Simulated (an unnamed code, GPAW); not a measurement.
# HgH2S2 (model structure): convergence and level of theory in optics, part 2 of 2

Aim: to see which settings the spectrum of HgH2S2 (model structure) depends on, and what each costs. The structure is a model built here, which may or may not match a known phase. It was built so: All Cd replaced by Hg and O replaced by S in the P-3m1 structure of CdH2O2. The cell is first relaxed with the unnamed code.

GPAW 26.7.0; DFT, PBE, plane-wave PAW (GPAW data sets), scalar-relativistic, RPA, optical limit.

So far, electronic dielectric constant ε∞, mean over x, y and z (by symmetry where fewer were run): step 5 (dielectric function, RPA) 5.33.

### Step 7. Local-field cutoff, 130 eV

The size of the dielectric matrix is changed.

This step: DFT, PBE, plane-wave PAW (GPAW data sets), scalar-relativistic, RPA, optical limit (GPAW 26.7.0).

df.py reads:

```python
from gpaw.response.df import DielectricFunction

df = DielectricFunction('full.gpw', frequencies={'type': 'nonlinear', 'domega0': 0.03, 'omega2': 8},
                        ecut=130,
                        eta=0.1,
                        nbands=49,
                        txt='df.txt')
for direction in ['z']:
    df.get_dielectric_function(xc='RPA', direction=direction, filename=f'df_{direction}.csv')
```

On the command line:

```sh
OMP_NUM_THREADS=1 python df.py
```

Numbers of over 12 decimals in the logs are rounded to 6 here.

Output:

```text
Using integrator: PointIntegrator
NonLinearFrequencyDescriptor(from 0.000 to 88.070 eV, 529 points)
Nonperiodic BCs:  [False False False]
Using integrator: PointIntegrator
NonLinearFrequencyDescriptor(from 0.000 to 88.070 eV, 529 points)
Nonperiodic BCs:  [False False False]

Calculating chi0 body with:
    Ground state adapter containing:
    Number of spins: 1
    Number of kpoints: 864
    Number of irreducible kpoints: 242
    Number of completely occupied states: 16
    Number of partially occupied states: 16

    Linear response parametrization:
    q_c: [0.0, 0.0, 0.0]
[...]
Calculating chi0 optical extensions with:
    Ground state adapter containing:
    Number of spins: 1
    Number of kpoints: 864
    Number of irreducible kpoints: 242
    Number of completely occupied states: 16
    Number of partially occupied states: 16

    Linear response parametrization:
    Number of frequency points: 529
    Planewave cutoff: 130.0
    Number of bands: 49
    Number of planewaves: 305
    Broadening (eta): 0.1
Integrating chi0 head and wings.

Symmetries of q_c:
    Direct symmetries (Uq -> q): 4
    Indirect symmetries (TUq -> q): 0
In total 4 allowed symmetries.

242 groups of equivalent kpoints. 71.990741% reduction.

Integral kind: spectral function wings
```

This step gave:

* centre of weight of the main loss peak, E along z: 18.54 eV
* electronic dielectric constant ε∞ along z: 3.558

The Im ε has structure finer than the step of the table below, so its rows give means over 1 eV, whole bins alone (the curve runs from 0 to 23.4 eV). Peaks (eV: height): base run 5.6: 4.31, 8.3: 3.83, 11.9: 3.23; local-field cutoff, 130 eV 5.6: 4.25, 8.3: 3.78, 11.9: 3.20.

The runs together. Im ε against photon energy; means over each step:

```
photon energy (eV)  base run  local-field cutoff, 130 eV
                 1    0.0309                      0.0308
                 2     0.249                       0.248
                 3     0.535                       0.532
                 4     0.799                       0.791
                 5      2.81                        2.78
                 6      3.48                        3.45
                 7      2.66                        2.62
                 8      3.56                        3.50
                 9      2.58                        2.56
                10      2.16                        2.14
                11      2.38                        2.35
                12      2.75                        2.74
                13      1.84                        1.84
                14      1.36                        1.37
                15     0.838                       0.842
                16     0.836                       0.837
                17     0.760                       0.764
                18     0.740                       0.748
                19     0.508                       0.515
                20     0.406                       0.410
                21     0.347                       0.349
                22     0.308                       0.311
```

ε∞ along z goes from 3.58 to 3.56.

### Step 8. One more variant

In this try the input is made faulty on purpose, to show what that does.

df.py reads:

```python
from gpaw.response.df import DielectricFunction

df = DielectricFunction('full.gpw', frequencies={'type': 'nonlinear', 'domega0': 0.03, 'omega2': 8},
                        ecut=80,
                        eta=0.1,
                        nbands=17,
                        txt='df.txt')
for direction in ['x']:
    df.get_dielectric_function(xc='RPA', direction=direction, filename=f'df_{direction}.csv')
```

On the command line:

```sh
OMP_NUM_THREADS=1 python df.py
```

Output:

```text
Using integrator: PointIntegrator
NonLinearFrequencyDescriptor(from 0.000 to 65.392 eV, 498 points)
Nonperiodic BCs:  [False False False]
Using integrator: PointIntegrator
NonLinearFrequencyDescriptor(from 0.000 to 65.392 eV, 498 points)
Nonperiodic BCs:  [False False False]

Calculating chi0 body with:
    Ground state adapter containing:
    Number of spins: 1
    Number of kpoints: 864
    Number of irreducible kpoints: 242
    Number of completely occupied states: 16
    Number of partially occupied states: 16

    Linear response parametrization:
    q_c: [0.0, 0.0, 0.0]
    Number of frequency points: 498
    Planewave cutoff: 80.0
    Number of bands: 17
    Number of planewaves: 183
    Broadening (eta): 0.1

Integrating chi0 body.

Symmetries of q_c:
    Direct symmetries (Uq -> q): 4
    Indirect symmetries (TUq -> q): 0
In total 4 allowed symmetries.

242 groups of equivalent kpoints. 71.990741% reduction.

Integral kind: spectral function

Calculating chi0 optical extensions with:
    Ground state adapter containing:
    Number of spins: 1
    Number of kpoints: 864
    Number of irreducible kpoints: 242
    Number of completely occupied states: 16
    Number of partially occupied states: 16

    Linear response parametrization:
    Number of frequency points: 498
    Planewave cutoff: 80.0
    Number of bands: 17
    Number of planewaves: 183
    Broadening (eta): 0.1
Integrating chi0 head and wings.

Symmetries of q_c:
    Direct symmetries (Uq -> q): 4
    Indirect symmetries (TUq -> q): 0
In total 4 allowed symmetries.

242 groups of equivalent kpoints. 71.990741% reduction.

Integral kind: spectral function wings
```

The run finished. A setting was moved off its sound value on purpose, so it serves as a test and not as the result.

The fault put into the input: too few bands in the response.

The cure is to go back to the base run's input.

ε∞ along x goes from 6.20 to 3.93.

The Im ε has structure finer than the step of the table below, so its rows give means over 1 eV, whole bins alone (the curve runs from 0 to 23.4 eV). Peaks (eV: height): sound run 3.0: 4.21, 4.4: 9.74; this run 3.0: 3.93, 4.5: 5.99.

The runs together. The Im ε by photon energy; means over each step:

```
photon energy (eV)  sound run  this run
                 1      0.548     0.513
                 2       2.59      2.39
                 3       3.50      3.11
                 4       7.00      4.35
                 5       5.39      2.71
                 6       2.67     0.581
                 7       3.20     0.452
                 8       2.70     0.539
                 9       1.95     0.144
                10       1.62    0.0188
                11       1.58    0.0103
                12       1.23   0.00714
                13       1.33   0.00575
                14      0.906   0.00827
                15      0.647    0.0652
                16      0.754    0.0870
                17      0.664   0.00444
                18      0.577   0.00234
                19      0.459   0.00167
                20      0.397   0.00131
                21      0.359   0.00107
                22      0.401    8.9e-4
```

### Step 9. Fewer bands

Transitions reach only as high as the empty bands summed, and the bands left out also lower the static response.

Changes to df.py since step 8:

```diff
@@ -5,3 +5,3 @@
                         eta=0.1,
-                        nbands=17,
+                        nbands=27,
                         txt='df.txt')
```

On the command line:

```sh
OMP_NUM_THREADS=1 python df.py
```

Output:

```text
Using integrator: PointIntegrator
NonLinearFrequencyDescriptor(from 0.000 to 75.754 eV, 514 points)
Nonperiodic BCs:  [False False False]
Using integrator: PointIntegrator
NonLinearFrequencyDescriptor(from 0.000 to 75.754 eV, 514 points)
Nonperiodic BCs:  [False False False]

Calculating chi0 body with:
    Ground state adapter containing:
    Number of spins: 1
    Number of kpoints: 864
    Number of irreducible kpoints: 242
    Number of completely occupied states: 16
    Number of partially occupied states: 16

    Linear response parametrization:
    q_c: [0.0, 0.0, 0.0]
[...]
Calculating chi0 optical extensions with:
    Ground state adapter containing:
    Number of spins: 1
    Number of kpoints: 864
    Number of irreducible kpoints: 242
    Number of completely occupied states: 16
    Number of partially occupied states: 16

    Linear response parametrization:
    Number of frequency points: 514
    Planewave cutoff: 80.0
    Number of bands: 27
    Number of planewaves: 183
    Broadening (eta): 0.1
Integrating chi0 head and wings.

Symmetries of q_c:
    Direct symmetries (Uq -> q): 4
    Indirect symmetries (TUq -> q): 0
In total 4 allowed symmetries.

242 groups of equivalent kpoints. 71.990741% reduction.

Integral kind: spectral function wings
```

This step gave:

- electronic dielectric constant ε∞ along x: 6.117

The runs together. Table of Im ε by photon energy; read off at these points:

```
photon energy (eV)  base run  fewer bands
               0.0         0            0
               1.0     0.328        0.327
               2.0      2.54         2.52
               3.0      4.17         4.13
               4.0      6.77         6.59
               4.4      9.68         9.58
               5.0      4.17         4.24
               6.0      2.39         2.37
               7.0      3.32         3.28
               7.7      3.44         3.46
               8.0      2.42         2.45
               9.0      1.92            -
              10.0      1.59            -
              11.0      1.64            -
              12.0      1.23            -
              13.0      1.37            -
              14.0     0.915            -
              15.0     0.614            -
              16.0     0.754            -
              17.0     0.675            -
              18.0     0.583            -
              19.0     0.460            -
              20.0     0.399            -
              21.0     0.357            -
              22.0     0.401            -
              23.0     0.368            -
```

ε∞ along x goes from 6.20 to 6.12.

### Step 10. Scissors of 1 eV

The gap is opened by hand; the transitions move up and the static response falls.

Changes to df.py since step 9:

```diff
@@ -5,3 +5,4 @@
                         eta=0.1,
-                        nbands=27,
+                        nbands=49,
+                        eshift=1,
                         txt='df.txt')
```

On the command line:

```sh
OMP_NUM_THREADS=1 python df.py
```

Output:

```text
Using integrator: PointIntegrator
NonLinearFrequencyDescriptor(from 0.000 to 88.070 eV, 529 points)
Nonperiodic BCs:  [False False False]
Using integrator: PointIntegrator
NonLinearFrequencyDescriptor(from 0.000 to 88.070 eV, 529 points)
Nonperiodic BCs:  [False False False]

Calculating chi0 body with:
    Ground state adapter containing:
    Number of spins: 1
    Number of kpoints: 864
    Number of irreducible kpoints: 242
    Number of completely occupied states: 16
    Number of partially occupied states: 16

    Linear response parametrization:
    q_c: [0.0, 0.0, 0.0]
[...]
Calculating chi0 optical extensions with:
    Ground state adapter containing:
    Number of spins: 1
    Number of kpoints: 864
    Number of irreducible kpoints: 242
    Number of completely occupied states: 16
    Number of partially occupied states: 16

    Linear response parametrization:
    Number of frequency points: 529
    Planewave cutoff: 80.0
    Number of bands: 49
    Number of planewaves: 183
    Broadening (eta): 0.1
Integrating chi0 head and wings.

Symmetries of q_c:
    Direct symmetries (Uq -> q): 4
    Indirect symmetries (TUq -> q): 0
In total 4 allowed symmetries.

242 groups of equivalent kpoints. 71.990741% reduction.

Integral kind: spectral function wings
```

This step gave:

```
electronic dielectric constant ε∞ along x : 5.159
main peak of Im epsilon, first axis       : 5.426 eV
```

The Im ε has structure finer than the step of the table below, so its rows give means over 1 eV, whole bins alone (the curve runs from 0 to 23.4 eV). Peaks (eV: height): base run 3.0: 4.21, 4.4: 9.74; scissors of 1 eV 4.0: 4.25, 5.4: 9.77.

The runs together. Im ε against photon energy; means over each step:

```
photon energy (eV)  base run  scissors of 1 eV
                 1     0.548            0.0492
                 2      2.59             0.570
                 3      3.50              2.60
                 4      7.00              3.52
                 5      5.39              7.03
                 6      2.67              5.44
                 7      3.20              2.69
                 8      2.70              3.21
                 9      1.95              2.71
                10      1.62              1.96
                11      1.58              1.63
                12      1.23              1.59
                13      1.33              1.24
                14     0.906              1.33
                15     0.647             0.914
                16     0.754             0.652
                17     0.664             0.762
                18     0.577             0.671
                19     0.459             0.584
                20     0.397             0.466
                21     0.359             0.403
                22     0.401             0.365
```

ε∞ along x goes from 6.20 to 5.16.

### Step 11. The ladder

Missteps, static runs and runs along another axis are left out of this table.

Results by setting:

```
no.                       run  electronic dielectric constant ε∞ along x
  1  dielectric function, RPA                                      6.205
  2               ALDA kernel                                      6.466
  3               fewer bands                                      6.117
  4          scissors of 1 eV                                      5.159
```

### Step 12. What came out

- electronic dielectric constant ε∞, mean over x, y and z (by symmetry where fewer were run) (RPA): 5.33

In words: ε∞, missteps apart, moves most in “scissors of 1 eV, E ∥ x” (-17 %), “ALDA kernel, E ∥ x” (+4 %) and “fewer bands, E ∥ x” (-1 %). It changes by under 1 % in “local-field cutoff, 130 eV, E ∥ z”. On the mesh the gap is 0.55 eV and the least direct gap 0.90 eV, so on this mesh the band edges lie at different points. Across the runs of step 11 the electronic dielectric constant ε∞ along x runs from 5.16 (scissors of 1 eV) to 6.47 (ALDA kernel). In the base spectrum excitons and phonon-assisted transitions are missing; PBE gaps are as a rule too small, which pulls the onset down and ε∞ up, while the missing spin-orbit coupling works the other way with such heavy atoms. Spin-orbit coupling is left out although heavy atoms are present. The curves end at 23 eV, about where the summed bands run out. The cell grew by 21 % in the relaxation, which can come from the guessed start or, where layers or molecules are weakly bound, from the missing dispersion term; a larger cell lowers ε. In this version of GPAW the matrix elements of the optical limit are incomplete, which can lower ε − 1 by up to a tenth where first-row anions or d states rule, and shift it by more in d metals. In the base run the sum runs over mesh points 0.17 Å⁻¹ apart with no interpolation, so peaks are partly noise of the mesh; over so small a direct gap single mesh points weigh heavily, so ε∞, n and their changes from run to run can be far off.

[Machine, clock and banner lines and Python warnings are left out of the logs.]

[Logs are printed without paths, hosts, clocks, repeated set-up lines and the standing remarks that a program may print on its own settings, such as how far it seeks lower states.]

[Hosts, paths, dates, database ids (printed as entryN), source tags and the programs' standing remarks are cut or masked in the printed files.]
